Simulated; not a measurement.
# Magnetic state of BaV3O8 from several starts

Does BaV3O8 prefer parallel or opposed moments?

Calculated with an electronic-structure code; PBEsol with U = 3.2 eV on V d; plane-wave spin-polarised DFT, collinear, default PAW files, self-consistent single point.

Most raw output is cut from this account.

### 1. Set-up

The structure is monoclinic, space group P2_1/m (No. 11). Conventional cell: a = 7.443 Å, b = 5.543 Å, c = 8.245 Å, α = 90.00°, β = 107.12°, γ = 90.00°. Nearest to Ba lie 12 O at 2.67 to 3.27 Å. V has 4 O at 1.64 to 1.80 Å nearest. Nearest to V lie 4 O at 1.65 to 1.76 Å. Nearest to V lie 5 O at 1.66 to 1.98 Å. Nearest to O lie 2 V at 1.74 to 1.98 Å and 2 Ba at 2.97 to 3.02 Å. Nearest to O lie 2 V at 1.72 to 1.95 Å and 1 Ba at 2.92 Å. Farther neighbours and most contacts between anions are not listed.

### 2. Order 1, typed as ferro ++++++

The density is converged from the given moments; the state reached depends on that start.

All moments start parallel, the simplest order.

Contents of input.yaml:

```yaml
crystal:
  lattice:
    - [7.4434163577, 0.0, 0.0]
    - [0.0, 5.54297361, 0.0]
    - [-2.4273227004, 0.0, 7.8800322176]
  atoms:
    - { symbol: Ba, position: [0.28483723, 0.25, 0.59680622] }
    - { symbol: Ba, position: [0.71516277, 0.75, 0.40319378] }
    - { symbol: V, position: [0.57157444, 0.75, 0.86404328], spin: 2.0 }
    - { symbol: V, position: [0.91575386, 0.25, 0.18115047], spin: 2.0 }
    - { symbol: V, position: [0.79418466, 0.25, 0.71919384], spin: 2.0 }
    - { symbol: V, position: [0.08424614, 0.75, 0.81884953], spin: 2.0 }
    - { symbol: V, position: [0.20581534, 0.75, 0.28080616], spin: 2.0 }
    - { symbol: V, position: [0.42842556, 0.25, 0.13595672], spin: 2.0 }
    - { symbol: O, position: [0.97548497, 0.50214424, 0.70033405] }
    - { symbol: O, position: [0.97548497, 0.99785576, 0.70033405] }
    - { symbol: O, position: [0.36605519, 0.99667292, 0.22678347] }
    - { symbol: O, position: [0.93225199, 0.25, 0.98574424] }
    - { symbol: O, position: [0.67075909, 0.75, 0.06996815] }
    - { symbol: O, position: [0.02451503, 0.00214424, 0.29966595] }
    - { symbol: O, position: [0.67317267, 0.25, 0.51461998] }
    - { symbol: O, position: [0.31901162, 0.75, 0.81341317] }
    - { symbol: O, position: [0.36605519, 0.50332708, 0.22678347] }
    - { symbol: O, position: [0.02451503, 0.49785576, 0.29966595] }
    - { symbol: O, position: [0.32682733, 0.75, 0.48538002] }
    - { symbol: O, position: [0.06774801, 0.75, 0.01425576] }
    - { symbol: O, position: [0.63394481, 0.49667292, 0.77321652] }
    - { symbol: O, position: [0.32924091, 0.25, 0.93003184] }
    - { symbol: O, position: [0.63394481, 0.00332708, 0.77321652] }
    - { symbol: O, position: [0.68098838, 0.25, 0.18658683] }
magnetization:
  spin_polarized: true
kpoints:
  mp_grid: { grid: [4, 4, 4] }
hamiltonian:
  xc: pbesol
  hubbard: { sites: [{ species: V, l: d, u_eff: 3.2 }] }
scf:
  occupations: { method: fermi_dirac, width: 0.05 }
checkpoint:
  write: ground.run
  compress: false
  write_wavefunctions: false
  write_every: 100000
```

On the command line:

```bash
$ dft run input.yaml --threads 32 --pin off --max-ram 143360MiB --backend cuda --events-out ev --progress --plain --runs-dir out
```

Run time: 36 s. Hardware: 1 × NVIDIA GB200 with 32 threads of Arm Neoverse V2, shared host; peak memory 3.3 GiB.

Site moment by atom:

```
atom  site moment (μB)
 Ba1            -0.001
 Ba2            -0.001
  V3             0.047
  V4             0.049
  V5             0.683
  V6             0.049
  V7             0.683
  V8             0.047
  O9            -0.014
 O10            -0.014
 O11            -0.013
 O12            -0.014
 O13            -0.008
 O14            -0.014
 O15            -0.083
 O16             0.000
 O17            -0.013
 O18            -0.014
 O19            -0.083
 O20            -0.014
 O21            -0.013
 O22            -0.008
 O23            -0.013
 O24             0.000
```

The run ends ferromagnetic, with moments up to 0.683 μB; some typed moments fell under 0.15 μB.

### 3. Start 2: antiferro +−+−−+

Now an order with opposed moments, at the same cutoff and smearing.

The shells start from the occupation matrices of the lowest run so far, in the hope that the orders share one orbital state.

Contents of input.yaml:

```yaml
crystal:
  lattice:
    - [7.4434163577, 0.0, 0.0]
    - [0.0, 5.54297361, 0.0]
    - [-2.4273227004, 0.0, 7.8800322176]
  atoms:
    - { symbol: Ba, position: [0.28483723, 0.25, 0.59680622] }
    - { symbol: Ba, position: [0.71516277, 0.75, 0.40319378] }
    - { symbol: V, position: [0.57157444, 0.75, 0.86404328], spin: 2.0 }
    - { symbol: V, position: [0.91575386, 0.25, 0.18115047], spin: -2.0 }
    - { symbol: V, position: [0.79418466, 0.25, 0.71919384], spin: 2.0 }
    - { symbol: V, position: [0.08424614, 0.75, 0.81884953], spin: -2.0 }
    - { symbol: V, position: [0.20581534, 0.75, 0.28080616], spin: -2.0 }
    - { symbol: V, position: [0.42842556, 0.25, 0.13595672], spin: 2.0 }
    - { symbol: O, position: [0.97548497, 0.50214424, 0.70033405] }
    - { symbol: O, position: [0.97548497, 0.99785576, 0.70033405] }
    - { symbol: O, position: [0.36605519, 0.99667292, 0.22678347] }
    - { symbol: O, position: [0.93225199, 0.25, 0.98574424] }
    - { symbol: O, position: [0.67075909, 0.75, 0.06996815] }
    - { symbol: O, position: [0.02451503, 0.00214424, 0.29966595] }
    - { symbol: O, position: [0.67317267, 0.25, 0.51461998] }
    - { symbol: O, position: [0.31901162, 0.75, 0.81341317] }
    - { symbol: O, position: [0.36605519, 0.50332708, 0.22678347] }
    - { symbol: O, position: [0.02451503, 0.49785576, 0.29966595] }
    - { symbol: O, position: [0.32682733, 0.75, 0.48538002] }
    - { symbol: O, position: [0.06774801, 0.75, 0.01425576] }
    - { symbol: O, position: [0.63394481, 0.49667292, 0.77321652] }
    - { symbol: O, position: [0.32924091, 0.25, 0.93003184] }
    - { symbol: O, position: [0.63394481, 0.00332708, 0.77321652] }
    - { symbol: O, position: [0.68098838, 0.25, 0.18658683] }
magnetization:
  spin_polarized: true
kpoints:
  mp_grid: { grid: [4, 4, 4] }
hamiltonian:
  xc: pbesol
  hubbard:
    occupation_matrices:
      a2_more:
        matrix:
          - [0.3743, -0.0041, 0.0, 0.0152, 0.0]
          - [-0.0041, 0.3358, 0.0, 0.0056, 0.0]
          - [0.0, 0.0, 0.3408, 0.0, 0.0163]
          - [0.0152, 0.0056, 0.0, 0.3089, 0.0]
          - [0.0, 0.0, 0.0163, 0.0, 0.3228]
      a2_less:
        matrix:
          - [0.3695, -0.0065, 0.0, 0.013, 0.0]
          - [-0.0065, 0.3147, 0.0, -0.0133, 0.0]
          - [0.0, 0.0, 0.3368, 0.0, 0.0172]
          - [0.013, -0.0133, 0.0, 0.2862, 0.0]
          - [0.0, 0.0, 0.0172, 0.0, 0.2932]
      a3_more:
        matrix:
          - [0.3571, 0.0188, 0.0, 0.0037, 0.0]
          - [0.0188, 0.3379, 0.0, 0.0088, 0.0]
          - [0.0, 0.0, 0.3402, 0.0, -0.0148]
          - [0.0037, 0.0088, 0.0, 0.3123, 0.0]
          - [0.0, 0.0, -0.0148, 0.0, 0.3224]
      a3_less:
        matrix:
          - [0.3512, 0.0232, 0.0, 0.0005, 0.0]
          - [0.0232, 0.314, 0.0, 0.019, 0.0]
          - [0.0, 0.0, 0.3361, 0.0, -0.0114]
          - [0.0005, 0.019, 0.0, 0.3034, 0.0]
          - [0.0, 0.0, -0.0114, 0.0, 0.2845]
      a4_more:
        matrix:
          - [0.3577, -0.0323, 0.0, 0.0316, 0.0]
          - [-0.0323, 0.321, 0.0, 0.1431, 0.0]
          - [0.0, 0.0, 0.2603, 0.0, -0.0003]
          - [0.0316, 0.1431, 0.0, 0.9162, 0.0]
          - [0.0, 0.0, -0.0003, 0.0, 0.2704]
      a4_less:
        matrix:
          - [0.3151, -0.0437, 0.0, 0.0031, 0.0]
          - [-0.0437, 0.2263, 0.0, -0.0306, 0.0]
          - [0.0, 0.0, 0.2098, 0.0, 0.0066]
          - [0.0031, -0.0306, 0.0, 0.1039, 0.0]
          - [0.0, 0.0, 0.0066, 0.0, 0.2463]
      a5_more:
        matrix:
          - [0.3571, 0.0188, 0.0, 0.0037, 0.0]
          - [0.0188, 0.3379, 0.0, 0.0088, 0.0]
          - [0.0, 0.0, 0.3402, 0.0, -0.0148]
          - [0.0037, 0.0088, 0.0, 0.3123, 0.0]
          - [0.0, 0.0, -0.0148, 0.0, 0.3224]
      a5_less:
        matrix:
          - [0.3512, 0.0232, 0.0, 0.0005, 0.0]
          - [0.0232, 0.314, 0.0, 0.019, 0.0]
          - [0.0, 0.0, 0.3361, 0.0, -0.0114]
          - [0.0005, 0.019, 0.0, 0.3034, 0.0]
          - [0.0, 0.0, -0.0114, 0.0, 0.2845]
      a6_more:
        matrix:
          - [0.3577, -0.0323, 0.0, 0.0316, 0.0]
          - [-0.0323, 0.321, 0.0, 0.1431, 0.0]
          - [0.0, 0.0, 0.2603, 0.0, -0.0003]
          - [0.0316, 0.1431, 0.0, 0.9162, 0.0]
          - [0.0, 0.0, -0.0003, 0.0, 0.2704]
      a6_less:
        matrix:
          - [0.3151, -0.0437, 0.0, 0.0031, 0.0]
          - [-0.0437, 0.2263, 0.0, -0.0306, 0.0]
          - [0.0, 0.0, 0.2098, 0.0, 0.0066]
          - [0.0031, -0.0306, 0.0, 0.1039, 0.0]
          - [0.0, 0.0, 0.0066, 0.0, 0.2463]
      a7_more:
        matrix:
          - [0.3743, -0.0041, 0.0, 0.0152, 0.0]
          - [-0.0041, 0.3358, 0.0, 0.0056, 0.0]
          - [0.0, 0.0, 0.3408, 0.0, 0.0163]
          - [0.0152, 0.0056, 0.0, 0.3089, 0.0]
          - [0.0, 0.0, 0.0163, 0.0, 0.3228]
      a7_less:
        matrix:
          - [0.3695, -0.0065, 0.0, 0.013, 0.0]
          - [-0.0065, 0.3147, 0.0, -0.0133, 0.0]
          - [0.0, 0.0, 0.3368, 0.0, 0.0172]
          - [0.013, -0.0133, 0.0, 0.2862, 0.0]
          - [0.0, 0.0, 0.0172, 0.0, 0.2932]
    sites:
      - { site: 2, l: d, u_eff: 3.2, starting_ns: [{ spin: up, occupation_matrix: a2_more }, { spin: down, occupation_matrix: a2_less }] }
      - { site: 3, l: d, u_eff: 3.2, starting_ns: [{ spin: up, occupation_matrix: a3_less }, { spin: down, occupation_matrix: a3_more }] }
      - { site: 4, l: d, u_eff: 3.2, starting_ns: [{ spin: up, occupation_matrix: a4_more }, { spin: down, occupation_matrix: a4_less }] }
      - { site: 5, l: d, u_eff: 3.2, starting_ns: [{ spin: up, occupation_matrix: a5_less }, { spin: down, occupation_matrix: a5_more }] }
      - { site: 6, l: d, u_eff: 3.2, starting_ns: [{ spin: up, occupation_matrix: a6_less }, { spin: down, occupation_matrix: a6_more }] }
      - { site: 7, l: d, u_eff: 3.2, starting_ns: [{ spin: up, occupation_matrix: a7_more }, { spin: down, occupation_matrix: a7_less }] }
scf:
  occupations: { method: fermi_dirac, width: 0.05 }
  lower_state_search: "off"
checkpoint:
  write: ground.run
  compress: false
  write_wavefunctions: false
  write_every: 100000
```

It took 3.4 s on 1 × NVIDIA GB200 with 32 threads; peak memory 1.7 GiB; 10 s of CPU time.

Site moment by atom:

```
atom  site moment (μB)
 Ba1             0.001
 Ba2            -0.001
  V3             0.045
  V4            -0.047
  V5             0.683
  V6             0.047
  V7            -0.683
  V8            -0.045
  O9            -0.013
 O10            -0.013
 O11             0.011
 O12             0.004
 O13            -0.008
 O14             0.013
 O15            -0.082
 O16             0.002
 O17             0.011
 O18             0.013
 O19             0.082
 O20            -0.004
 O21            -0.011
 O22             0.008
 O23            -0.011
 O24            -0.002
```

The run ends antiferromagnetic, with moments up to 0.683 μB; some typed moments fell under 0.15 μB.

### 4. Start 3: antiferro ++−+−−

A self-consistent run from these starting moments shows which magnetic state they lead to.

To compare like with like, the orbital state of the lowest run so far is carried over.

input.yaml: that of step 3 with these lines changed.

```diff
@@ -9,7 +9,7 @@
     - { symbol: V, position: [0.57157444, 0.75, 0.86404328], spin: 2.0 }
-    - { symbol: V, position: [0.91575386, 0.25, 0.18115047], spin: -2.0 }
-    - { symbol: V, position: [0.79418466, 0.25, 0.71919384], spin: 2.0 }
-    - { symbol: V, position: [0.08424614, 0.75, 0.81884953], spin: -2.0 }
+    - { symbol: V, position: [0.91575386, 0.25, 0.18115047], spin: 2.0 }
+    - { symbol: V, position: [0.79418466, 0.25, 0.71919384], spin: -2.0 }
+    - { symbol: V, position: [0.08424614, 0.75, 0.81884953], spin: 2.0 }
     - { symbol: V, position: [0.20581534, 0.75, 0.28080616], spin: -2.0 }
-    - { symbol: V, position: [0.42842556, 0.25, 0.13595672], spin: 2.0 }
+    - { symbol: V, position: [0.42842556, 0.25, 0.13595672], spin: -2.0 }
     - { symbol: O, position: [0.97548497, 0.50214424, 0.70033405] }
@@ -124,7 +124,7 @@
       - { site: 2, l: d, u_eff: 3.2, starting_ns: [{ spin: up, occupation_matrix: a2_more }, { spin: down, occupation_matrix: a2_less }] }
-      - { site: 3, l: d, u_eff: 3.2, starting_ns: [{ spin: up, occupation_matrix: a3_less }, { spin: down, occupation_matrix: a3_more }] }
-      - { site: 4, l: d, u_eff: 3.2, starting_ns: [{ spin: up, occupation_matrix: a4_more }, { spin: down, occupation_matrix: a4_less }] }
-      - { site: 5, l: d, u_eff: 3.2, starting_ns: [{ spin: up, occupation_matrix: a5_less }, { spin: down, occupation_matrix: a5_more }] }
+      - { site: 3, l: d, u_eff: 3.2, starting_ns: [{ spin: up, occupation_matrix: a3_more }, { spin: down, occupation_matrix: a3_less }] }
+      - { site: 4, l: d, u_eff: 3.2, starting_ns: [{ spin: up, occupation_matrix: a4_less }, { spin: down, occupation_matrix: a4_more }] }
+      - { site: 5, l: d, u_eff: 3.2, starting_ns: [{ spin: up, occupation_matrix: a5_more }, { spin: down, occupation_matrix: a5_less }] }
       - { site: 6, l: d, u_eff: 3.2, starting_ns: [{ spin: up, occupation_matrix: a6_less }, { spin: down, occupation_matrix: a6_more }] }
-      - { site: 7, l: d, u_eff: 3.2, starting_ns: [{ spin: up, occupation_matrix: a7_more }, { spin: down, occupation_matrix: a7_less }] }
+      - { site: 7, l: d, u_eff: 3.2, starting_ns: [{ spin: up, occupation_matrix: a7_less }, { spin: down, occupation_matrix: a7_more }] }
 scf:
```

Run time: 3.3 s. Hardware: 1 × NVIDIA GB200 with 32 threads; peak memory 1.7 GiB.

Site moment by atom:

```
atom  site moment (μB)
 Ba1             0.001
 Ba2             0.001
  V3            -0.047
  V4            -0.049
  V5            -0.683
  V6            -0.049
  V7            -0.683
  V8            -0.047
  O9             0.014
 O10             0.014
 O11             0.013
 O12             0.014
 O13             0.008
 O14             0.014
 O15             0.083
 O16             0.000
 O17             0.013
 O18             0.014
 O19             0.083
 O20             0.014
 O21             0.013
 O22             0.008
 O23             0.013
 O24             0.000
```

The run ends ferromagnetic, with moments up to 0.683 μB; some typed moments fell under 0.15 μB.

### 5. Start 4: antiferro ++−−−+

The shells start from the occupation matrices of the lowest run so far, in the hope that the orders share one orbital state.

input.yaml: that of step 4 with these lines changed.

```diff
@@ -11,5 +11,5 @@
     - { symbol: V, position: [0.79418466, 0.25, 0.71919384], spin: -2.0 }
-    - { symbol: V, position: [0.08424614, 0.75, 0.81884953], spin: 2.0 }
+    - { symbol: V, position: [0.08424614, 0.75, 0.81884953], spin: -2.0 }
     - { symbol: V, position: [0.20581534, 0.75, 0.28080616], spin: -2.0 }
-    - { symbol: V, position: [0.42842556, 0.25, 0.13595672], spin: -2.0 }
+    - { symbol: V, position: [0.42842556, 0.25, 0.13595672], spin: 2.0 }
     - { symbol: O, position: [0.97548497, 0.50214424, 0.70033405] }
@@ -126,5 +126,5 @@
       - { site: 4, l: d, u_eff: 3.2, starting_ns: [{ spin: up, occupation_matrix: a4_less }, { spin: down, occupation_matrix: a4_more }] }
-      - { site: 5, l: d, u_eff: 3.2, starting_ns: [{ spin: up, occupation_matrix: a5_more }, { spin: down, occupation_matrix: a5_less }] }
+      - { site: 5, l: d, u_eff: 3.2, starting_ns: [{ spin: up, occupation_matrix: a5_less }, { spin: down, occupation_matrix: a5_more }] }
       - { site: 6, l: d, u_eff: 3.2, starting_ns: [{ spin: up, occupation_matrix: a6_less }, { spin: down, occupation_matrix: a6_more }] }
-      - { site: 7, l: d, u_eff: 3.2, starting_ns: [{ spin: up, occupation_matrix: a7_less }, { spin: down, occupation_matrix: a7_more }] }
+      - { site: 7, l: d, u_eff: 3.2, starting_ns: [{ spin: up, occupation_matrix: a7_more }, { spin: down, occupation_matrix: a7_less }] }
 scf:
```

The job ended after 3.4 s (1 × NVIDIA GB200 with 32 threads; peak memory 1.7 GiB; 10 s of CPU time).

The run ends ferromagnetic, with moments up to 0.683 μB; some typed moments fell under 0.15 μB.

### 6. Order 5, typed as antiferro +++−−−

The shells start from the occupation matrices of the lowest run so far, in the hope that the orders share one orbital state.

input.yaml: that of step 5 with these lines changed.

```diff
@@ -10,6 +10,6 @@
     - { symbol: V, position: [0.91575386, 0.25, 0.18115047], spin: 2.0 }
-    - { symbol: V, position: [0.79418466, 0.25, 0.71919384], spin: -2.0 }
+    - { symbol: V, position: [0.79418466, 0.25, 0.71919384], spin: 2.0 }
     - { symbol: V, position: [0.08424614, 0.75, 0.81884953], spin: -2.0 }
     - { symbol: V, position: [0.20581534, 0.75, 0.28080616], spin: -2.0 }
-    - { symbol: V, position: [0.42842556, 0.25, 0.13595672], spin: 2.0 }
+    - { symbol: V, position: [0.42842556, 0.25, 0.13595672], spin: -2.0 }
     - { symbol: O, position: [0.97548497, 0.50214424, 0.70033405] }
@@ -54,3 +54,3 @@
         matrix:
-          - [0.3571, 0.0188, 0.0, 0.0037, 0.0]
+          - [0.357, 0.0188, 0.0, 0.0037, 0.0]
           - [0.0188, 0.3379, 0.0, 0.0088, 0.0]
@@ -68,6 +68,6 @@
         matrix:
-          - [0.3577, -0.0323, 0.0, 0.0316, 0.0]
-          - [-0.0323, 0.321, 0.0, 0.1431, 0.0]
+          - [0.3577, -0.0323, 0.0, 0.0317, 0.0]
+          - [-0.0323, 0.321, 0.0, 0.1432, 0.0]
           - [0.0, 0.0, 0.2603, 0.0, -0.0003]
-          - [0.0316, 0.1431, 0.0, 0.9162, 0.0]
+          - [0.0317, 0.1432, 0.0, 0.9162, 0.0]
           - [0.0, 0.0, -0.0003, 0.0, 0.2704]
@@ -96,6 +96,6 @@
         matrix:
-          - [0.3577, -0.0323, 0.0, 0.0316, 0.0]
-          - [-0.0323, 0.321, 0.0, 0.1431, 0.0]
+          - [0.3577, -0.0323, 0.0, 0.0317, 0.0]
+          - [-0.0323, 0.321, 0.0, 0.1432, 0.0]
           - [0.0, 0.0, 0.2603, 0.0, -0.0003]
-          - [0.0316, 0.1431, 0.0, 0.9162, 0.0]
+          - [0.0317, 0.1432, 0.0, 0.9162, 0.0]
           - [0.0, 0.0, -0.0003, 0.0, 0.2704]
@@ -125,6 +125,6 @@
       - { site: 3, l: d, u_eff: 3.2, starting_ns: [{ spin: up, occupation_matrix: a3_more }, { spin: down, occupation_matrix: a3_less }] }
-      - { site: 4, l: d, u_eff: 3.2, starting_ns: [{ spin: up, occupation_matrix: a4_less }, { spin: down, occupation_matrix: a4_more }] }
+      - { site: 4, l: d, u_eff: 3.2, starting_ns: [{ spin: up, occupation_matrix: a4_more }, { spin: down, occupation_matrix: a4_less }] }
       - { site: 5, l: d, u_eff: 3.2, starting_ns: [{ spin: up, occupation_matrix: a5_less }, { spin: down, occupation_matrix: a5_more }] }
       - { site: 6, l: d, u_eff: 3.2, starting_ns: [{ spin: up, occupation_matrix: a6_less }, { spin: down, occupation_matrix: a6_more }] }
-      - { site: 7, l: d, u_eff: 3.2, starting_ns: [{ spin: up, occupation_matrix: a7_more }, { spin: down, occupation_matrix: a7_less }] }
+      - { site: 7, l: d, u_eff: 3.2, starting_ns: [{ spin: up, occupation_matrix: a7_less }, { spin: down, occupation_matrix: a7_more }] }
 scf:
```

Wall time 3.6 s (1 × NVIDIA GB200 with 32 threads); peak memory 1.7 GiB.

The run ends antiferromagnetic, with moments up to 0.683 μB; some typed moments fell under 0.15 μB.

### 7. Start 6: ferro ++++++

The same order again, its shells started from the orbital state of the lowest run.

input.yaml: that of step 6 with these lines changed.

```diff
@@ -11,5 +11,5 @@
     - { symbol: V, position: [0.79418466, 0.25, 0.71919384], spin: 2.0 }
-    - { symbol: V, position: [0.08424614, 0.75, 0.81884953], spin: -2.0 }
-    - { symbol: V, position: [0.20581534, 0.75, 0.28080616], spin: -2.0 }
-    - { symbol: V, position: [0.42842556, 0.25, 0.13595672], spin: -2.0 }
+    - { symbol: V, position: [0.08424614, 0.75, 0.81884953], spin: 2.0 }
+    - { symbol: V, position: [0.20581534, 0.75, 0.28080616], spin: 2.0 }
+    - { symbol: V, position: [0.42842556, 0.25, 0.13595672], spin: 2.0 }
     - { symbol: O, position: [0.97548497, 0.50214424, 0.70033405] }
@@ -126,5 +126,5 @@
       - { site: 4, l: d, u_eff: 3.2, starting_ns: [{ spin: up, occupation_matrix: a4_more }, { spin: down, occupation_matrix: a4_less }] }
-      - { site: 5, l: d, u_eff: 3.2, starting_ns: [{ spin: up, occupation_matrix: a5_less }, { spin: down, occupation_matrix: a5_more }] }
-      - { site: 6, l: d, u_eff: 3.2, starting_ns: [{ spin: up, occupation_matrix: a6_less }, { spin: down, occupation_matrix: a6_more }] }
-      - { site: 7, l: d, u_eff: 3.2, starting_ns: [{ spin: up, occupation_matrix: a7_less }, { spin: down, occupation_matrix: a7_more }] }
+      - { site: 5, l: d, u_eff: 3.2, starting_ns: [{ spin: up, occupation_matrix: a5_more }, { spin: down, occupation_matrix: a5_less }] }
+      - { site: 6, l: d, u_eff: 3.2, starting_ns: [{ spin: up, occupation_matrix: a6_more }, { spin: down, occupation_matrix: a6_less }] }
+      - { site: 7, l: d, u_eff: 3.2, starting_ns: [{ spin: up, occupation_matrix: a7_more }, { spin: down, occupation_matrix: a7_less }] }
 scf:
```

The job ended after 3.4 s (1 × NVIDIA GB200 with 32 threads; peak memory 1.7 GiB; 10 s of CPU time).

The run ends ferromagnetic, with moments up to 0.683 μB; some typed moments fell under 0.15 μB.

It ends on the same state as the earlier run of this order.

[end of part 1 of 2]

[Logs and program files are shortened in this print: banners, set-up blocks, solver, clock and traceback lines can be left out without a mark of their own.]

[Logs are printed without paths, hosts, clocks, repeated set-up lines and the standing remarks that a program may print on its own settings, such as how far it seeks lower states.]

[Hosts, paths, dates, database ids (printed as entryN), source tags and the programs' standing remarks are cut or masked in the printed files.]

[Where a cell is said to come from a database of computed structures, the database is the Materials Project.]
